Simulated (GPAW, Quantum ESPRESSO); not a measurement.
# O K-edge XANES of NaNiO2 (C2/m)

What does one-electron theory with a core hole give for the O K edge of NaNiO2 (C2/m)?

Main program and level: GPAW 26.7.0; X-ray absorption from dipole matrix elements to empty bands, plane-wave PAW LDA.

## 1. Set-up

It takes space group C2/m (No. 12, monoclinic). Conventional cell: a = 5.330 Å, b = 2.860 Å, c = 5.590 Å, α = 90.00°, β = 110.50°, γ = 90.00°. Ni has 6 O at 1.95 to 2.17 Å nearest. Nearest to Na lie 6 O at 2.29 to 2.34 Å. O has 3 Ni at 1.95 to 2.17 Å and 3 Na at 2.29 to 2.34 Å nearest. Farther neighbours and most contacts between anions are not listed.

## 2. Ground state of the crystal

The ground state comes first: it tells whether the system has a gap, which decides how the excited electron is treated.

File scf.py:

```python
import numpy as np
from ase import Atoms
from ase.parallel import parprint, paropen
from gpaw import GPAW, PW, FermiDirac, Mixer, MixerDif, setup_paths
from gpaw.test import gen
setup_paths.insert(0, '.')
gen('O', name='nch1s', xcname='LDA', corehole=(1, 0, 0), write_xml=True)
from gpaw.mpi import world
world.barrier()

atoms = Atoms('Ni2Na2O4',
    cell=[[5.33, 0, 0],
     [0.70734074, 1.43, 5.23599754],
     [0.70734074, -1.43, 5.23599754]],
    scaled_positions=[[0, 0, 0],
     [0.5, 0.5, 0.5],
     [0.25, 0.25, 0.25],
     [0.75, 0.75, 0.75],
     [0.6195, 0.1025, 0.1025],
     [0.1195, 0.6025, 0.6025],
     [0.8805, 0.3975, 0.3975],
     [0.3805, 0.8975, 0.8975]],
    magmoms=[2.0, -2.0, 0.0, 0.0, 0.0, 0.0, 0.0, 0.0],
    pbc=True)
atoms.calc = calc = GPAW(legacy_gpaw=True, mode=PW(500), xc='LDA', setups={4: 'nch1s'},
    kpts={'size': (3, 6, 6), 'gamma': True}, occupations=FermiDirac(0.05),
    charge=0, mixer=MixerDif(0.05, 8, 50), maxiter=150,
    convergence={'density': 0.0001}, txt='scf.txt')
energy = atoms.get_potential_energy() + calc.get_reference_energy()
ef = calc.get_fermi_level()
out = dict(energy=energy, fermi=ef, forces=atoms.get_forces().tolist(), magmoms=atoms.get_magnetic_moments().tolist())
parprint(f'all-electron energy {energy:.4f} eV, Fermi level {ef:.4f} eV')
ev = np.array([[calc.get_eigenvalues(k, s) for k in range(len(calc.get_ibz_k_points()))] for s in range(calc.get_number_of_spins())])
out['homo'], out['lumo'], out['counts'] = ev[ev < ef].max(), ev[ev > ef].min(), sorted(set((ev < ef).sum((0, 2)).tolist()))
out['filled'] = (ev[:, 0] < ef).sum(1).tolist()
import json
with paropen('out.json', 'w') as f:
    json.dump(out, f)
```

The run is started by

```console
> OMP_NUM_THREADS=1 mpirun -n 4 gpaw python scf.py
```

Numbers of over 12 decimals in the logs are rounded to 6 here.

The program printed:

```text
Input parameters:
  convergence: {density: 0.0001}
  kpts: {gamma: True,
         size: (3, 6, 6)}
  maxiter: 150
  mixer: {backend: pulay,
          beta: 0.05,
          method: difference,
          nmaxold: 8,
          weight: 50}
  mode: {ecut: 500.0,
         name: pw}
  occupations: {fixmagmom: False,
                name: fermi-dirac,
                width: 0.05}
  setups: {4: nch1s}

Initialize ...

[... PAW data sets ...]

Reference energy: -99510.241102  # eV

Spin-polarized calculation.
Initial magnetic moment: 0.000000

[... convergence settings ...]
Symmetries present (total): 2
  [... symmetry matrices ...]

108 k-points: 3 x 6 x 6 Monkhorst-Pack grid + [0.000000,1/12,1/12]
34 k-points in the irreducible part of the Brillouin zone
       k-points in crystal coordinates                weights
   0:     0.00000000    0.00000000    0.00000000          1/108
   1:     0.00000000    0.16666667   -0.16666667          2/108
   2:     0.00000000    0.16666667    0.00000000          4/108
   3:     0.00000000    0.16666667    0.16666667          2/108
   4:     0.00000000    0.33333333   -0.33333333          2/108
   5:     0.00000000    0.33333333   -0.16666667          4/108
   6:     0.00000000    0.33333333    0.00000000          4/108
   7:     0.00000000    0.33333333    0.16666667          4/108
   8:     0.00000000    0.33333333    0.33333333          2/108
   9:     0.00000000    0.50000000    0.00000000          2/108
          ...
  33:     0.33333333    0.50000000    0.50000000          2/108

Wave functions: Plane wave expansion
  Cutoff energy: 500.000 eV
  Number of coefficients (min, max): 1999, 2047
  Pulay-stress correction: 0.000000 eV/Ang^3 (de/decut=0.000000)
  Using FFTW library
  Wavefunction extrapolation:
    Improved wavefunction reuse through dual PAW basis

Occupation numbers: Fermi-Dirac:
  width: 0.0500  # eV

Eigensolver
   Davidson(niter=2)

Densities:
  Coarse grid: 28*30*30 grid
  Fine grid: 56*60*60 grid
  Total Charge: 0.000000

Density mixing:
  Method: difference
  Backend: pulay
  Linear mixing parameter: 0.05
  old densities: 8
  Width of damping distribution: 1.1
  Damping of long wavelength oscillations: 50

[... Hamiltonian set-up ...]
Number of atoms: 8
Number of atomic orbitals: 54
Number of bands in calculation: 46
Number of valence electrons: 70
Bands to converge: occupied

... initialized

Initializing position-dependent things.

Density initialized from atomic densities
Creating initial wave functions:
  46 bands from LCAO basis set

               O

                    Na

           O
               Ni

                    O
           Na

                O

       Ni

Atomic positions and initial magnetic moments

Positions:
   0 Ni     0.000000    0.000000    0.000000    ( 0.0000,  0.0000,  2.0000)
   1 Ni     3.372341    0.000000    5.235998    ( 0.0000,  0.0000, -2.0000)
   2 Na     1.686170    0.000000    2.617999    ( 0.0000,  0.0000,  0.0000)
   3 Na     5.058511    0.000000    7.853996    ( 0.0000,  0.0000,  0.0000)
   4 O      3.446940   -0.000000    1.073379    ( 0.0000,  0.0000,  0.0000)
   5 O      1.489281   -0.000000    6.309377    ( 0.0000,  0.0000,  0.0000)
   6 O      5.255401   -0.000000    4.162618    ( 0.0000,  0.0000,  0.0000)
   7 O      3.297742   -0.000000    9.398616    ( 0.0000,  0.0000,  0.0000)

Unit cell:
           periodic     x           y           z      points  spacing
  1. axis:    yes    5.330000    0.000000    0.000000    28     0.1886
  2. axis:    yes    0.707341    1.430000    5.235998    30     0.0920
  3. axis:    yes    0.707341   -1.430000    5.235998    30     0.0920

  Lengths:   5.330000   5.473655   5.473655
  Angles:   30.288656  82.575109  82.575109

Effective grid spacing dv^(1/3) = 0.1469

iter:   1   -53.034905                   -0.0000
iter:   2   -52.324767   -0.82  -1.18    -0.0000
iter:   3   -51.434530   -1.42  -1.26    -0.0000
iter:   4   -51.450915   -2.44  -1.42    -0.0000
iter:   5   -53.830631   -1.26  -1.43    -0.0000
iter:   6   -50.885502   -1.13  -1.32    +0.0000
iter:   7   -51.000440   -2.96  -1.92    +0.0000
iter:   8   -50.841188   -2.03  -1.89    +0.0000
iter:   9   -50.742501   -2.62  -2.02    +0.0000
iter:  10   -50.727861   -3.51  -2.34    +0.0000
iter:  11   -50.720011c  -3.71  -2.62    +0.0000
iter:  12   -50.713849c  -3.70  -2.77    +0.0000
iter:  13   -50.715144c  -4.34  -3.25    -0.0000
iter:  14   -50.713441c  -4.35  -3.09    -0.0000
iter:  15   -50.713676c  -5.37  -3.70    +0.0000
iter:  16   -50.714222c  -5.79  -3.93    +0.0000
iter:  17   -50.714708c  -5.46  -3.80    +0.0000
iter:  18   -50.714821c  -5.76  -3.51    +0.0000
iter:  19   -50.714771c  -6.66  -3.72    +0.0000
iter:  20   -50.714797c  -7.06  -3.81    +0.0000
iter:  21   -50.714909c  -7.29  -3.88    +0.0000
iter:  22   -50.714797c  -6.56  -3.80    +0.0000
iter:  23   -50.714800c  -8.30c -4.07c   +0.0000

Converged after 23 iterations.

Dipole moment: (0.000000, 0.000000, -0.000000) |e|*Ang

Total magnetic moment: (0.000000, 0.000000, 0.000000)
Local magnetic moments:
   0 Ni ( 0.000000,  0.000000,  0.698254)
   1 Ni ( 0.000000,  0.000000, -0.698254)
   2 Na ( 0.000000,  0.000000,  0.000000)
   3 Na ( 0.000000,  0.000000,  0.000000)
   4 O  ( 0.000000,  0.000000,  0.063238)
   5 O  ( 0.000000,  0.000000, -0.063238)
   6 O  ( 0.000000,  0.000000, -0.063238)
   7 O  ( 0.000000,  0.000000,  0.063238)

Energy contributions relative to reference atoms: (reference = -99510.241102)

Kinetic:        +31.152478
Potential:      -27.184323
External:        +0.000000
XC:             -54.693993
Entropy (-ST):   -0.031202
Local:           +0.026639
SIC:             +0.000000
--------------------------
Free energy:    -50.730402
Extrapolated:   -50.714800

Spin contamination: 0.936451 electrons
Showing only first 2 kpts
                      Up                     Down
 Kpt  Band  Eigenvalues  Occupancy  Eigenvalues  Occupancy
  0    33      3.60854    1.00000      3.60854    1.00000
  0    34      4.69459    0.81547      4.69459    0.81547
  0    35      5.51816    0.00000      5.51816    0.00000
  0    36      5.52361    0.00000      5.52361    0.00000

  1    33      3.95807    1.00000      3.95807    1.00000
  1    34      4.35650    0.99974      4.35650    0.99974
  1    35      4.94425    0.02910      4.94425    0.02910
  1    36      5.26716    0.00005      5.26716    0.00005

Fermi level: 4.76889

No gap
No difference between direct/indirect transitions

Forces in eV/Ang:
  0 Ni    0.00000    0.00000    0.00000
  1 Ni   -0.00000    0.00000   -0.00000
  2 Na    0.00000    0.00000    0.00000
  3 Na   -0.00000    0.00000    0.00000
  4 O    -0.34410    0.00000   -1.28493
  5 O    -0.34410    0.00000   -1.28493
  6 O     0.34410    0.00000    1.28493
  7 O     0.34410    0.00000    1.28493
Scalar-relativistic atomic LDA calculation for O (Oxygen, Z=8)
Core hole in 1s state (1s occupation: 2.0)
300 radial gridpoints.
|------------------------------------------------|
|------------------------------------------------|
[... the atom generator's iteration count ...]

Energy contributions:
-------------------------
Kinetic:      +74.266897
XC:            -7.772280
Potential:   -141.018865
-------------------------
Total:        -74.524248

state      eigenvalue         ekin         rmax
-----------------------------------------------
1s^2.0 :   -18.772897    28.821965        0.130
2s^2.0 :    -0.872866     3.204810        0.874
2p^4.0 :    -0.337925     2.553337        0.813
-----------------------------------------------
(units: Bohr and Hartree)

Generating PAW setup
Kinetic energy of the core from tauc = 57.689706
Cutoffs:
rc(s)=1.300
rc(p)=1.130
rc(d)=1.170
rc(vbar)=1.300
rc(comp)=1.260
rc(nct)=1.300

Kinetic energy of the core states: 57.643930
Charge: 0.0
Core electrons: 2.0
Valence electrons: 6.0
Pseudo-core charge: 0.000776
Shape function alpha=6.299
Pseudo-electron charge 5.666261
state    eigenvalue         norm
--------------------------------
2s(2) :    -0.872866     1.079797
*s    :     0.127134
2p(4) :    -0.337925     0.876472
*p    :     0.662075
*d    :     0.000000
--------------------------------

Diagonalizing with gridspacing h=0.050

state   all-electron     PAW
-------------------------------
2s:      -0.872866    -0.873954
2p:      -0.337925    -0.341740
*d:                    0.050276
*f:                    0.077289
-------------------------------
all-electron energy -99560.9559 eV, Fermi level 4.7689 eV
```

Elapsed: 95 s, on 4 MPI ranks of Arm Neoverse V1, shared host; peak memory 0.4 GiB.

The mesh shows no gap, so the system is treated as a metal and the core electron is put at the Fermi level (neutral cell).

Site moments (μB): 0.70, -0.70, 0.00, 0.00, 0.06, -0.06, -0.06, 0.06.

## 3. Supercell without a hole, the energy reference

The photon energy needs a difference of total energies, so the cell and mesh of the coming hole run are first run without a hole.

scf.py: that of step 2 with these lines changed.

```diff
@@ -10,18 +10,26 @@
 
-atoms = Atoms('Ni2Na2O4',
-    cell=[[5.33, 0, 0],
-     [0.70734074, 1.43, 5.23599754],
-     [0.70734074, -1.43, 5.23599754]],
+atoms = Atoms('Ni4Na4O8',
+    cell=[[0.70734074, 1.43, 5.23599754],
+     [0, -5.72, 0],
+     [5.33, -2.86, 0]],
     scaled_positions=[[0, 0, 0],
-     [0.5, 0.5, 0.5],
-     [0.25, 0.25, 0.25],
-     [0.75, 0.75, 0.75],
-     [0.6195, 0.1025, 0.1025],
-     [0.1195, 0.6025, 0.6025],
-     [0.8805, 0.3975, 0.3975],
-     [0.3805, 0.8975, 0.8975]],
-    magmoms=[2.0, -2.0, 0.0, 0.0, 0.0, 0.0, 0.0, 0.0],
+     [0, 0.5, 0],
+     [0, 0, 0.5],
+     [0, 0.5, 0.5],
+     [0.5, 0, 0.25],
+     [0.5, 0.5, 0.25],
+     [0.5, 0, 0.75],
+     [0.5, 0.5, 0.75],
+     [0.205, 0.7415, 0.6195],
+     [0.205, 0.2415, 0.6195],
+     [0.205, 0.2415, 0.1195],
+     [0.205, 0.7415, 0.1195],
+     [0.795, 0.7585, 0.8805],
+     [0.795, 0.2585, 0.8805],
+     [0.795, 0.2585, 0.3805],
+     [0.795, 0.7585, 0.3805]],
+    magmoms=[2.0, 2.0, -2.0, -2.0, 0.0, 0.0, 0.0, 0.0, 0.0, 0.0, 0.0, 0.0, 0.0, 0.0, 0.0, 0.0],
     pbc=True)
-atoms.calc = calc = GPAW(legacy_gpaw=True, mode=PW(500), xc='LDA', setups={4: 'nch1s'},
-    kpts={'size': (3, 6, 6), 'gamma': True}, occupations=FermiDirac(0.05),
+atoms.calc = calc = GPAW(legacy_gpaw=True, mode=PW(500), xc='LDA', setups={8: 'nch1s'},
+    kpts={'size': (3, 4, 3), 'gamma': True}, occupations=FermiDirac(0.1),
     charge=0, mixer=MixerDif(0.05, 8, 50), maxiter=150,
```

The program printed:

```text
Input parameters:
  convergence: {density: 0.0001}
  kpts: {gamma: True,
         size: (3, 4, 3)}
  maxiter: 150
  mixer: {backend: pulay,
          beta: 0.05,
          method: difference,
          nmaxold: 8,
          weight: 50}
  mode: {ecut: 500.0,
         name: pw}
  occupations: {fixmagmom: False,
                name: fermi-dirac,
                width: 0.1}
  setups: {8: nch1s}

Initialize ...

[...]
2s(2) :    -0.872866     1.079797
*s    :     0.127134
2p(4) :    -0.337925     0.876472
*p    :     0.662075
*d    :     0.000000
--------------------------------

Diagonalizing with gridspacing h=0.050

state   all-electron     PAW
-------------------------------
2s:      -0.872866    -0.873954
2p:      -0.337925    -0.341740
*d:                    0.050276
*f:                    0.077289
-------------------------------
all-electron energy -199121.9265 eV, Fermi level 4.7467 eV
[key lines of the parts left out:]
Converged after 18 iterations.
Dipole moment: (-0.000000, -0.000000, -0.000000) |e|*Ang
Free energy:   -101.572610
Fermi level: 4.74675
```

Run time: 2.3 min. Hardware: 4 MPI ranks; peak memory 0.48 GiB.

Reference energy: -199121.927 eV with the cores included.

(Part 1 of 2 ends here.)

[Banner, clock and machine lines of the logs are left out without a mark of their own.]

[Logs are printed without paths, hosts, clocks, repeated set-up lines and the standing remarks that a program may print on its own settings, such as how far it seeks lower states.]

[Hosts, paths, dates, database ids (printed as entryN), source tags and the programs' standing remarks are cut or masked in the printed files.]

[Lists of maxima count a maximum above −3 eV only where it reaches 4 % of the highest in the window and stands out from its surroundings by 2 % of it (1.5 % where it reaches 55 %); shoulders and weaker maxima are passed over, and of the rest the first, up to two pre-edge ones and the few strongest are named.]

[This study's Quantum ESPRESSO runs used version 7.5.]
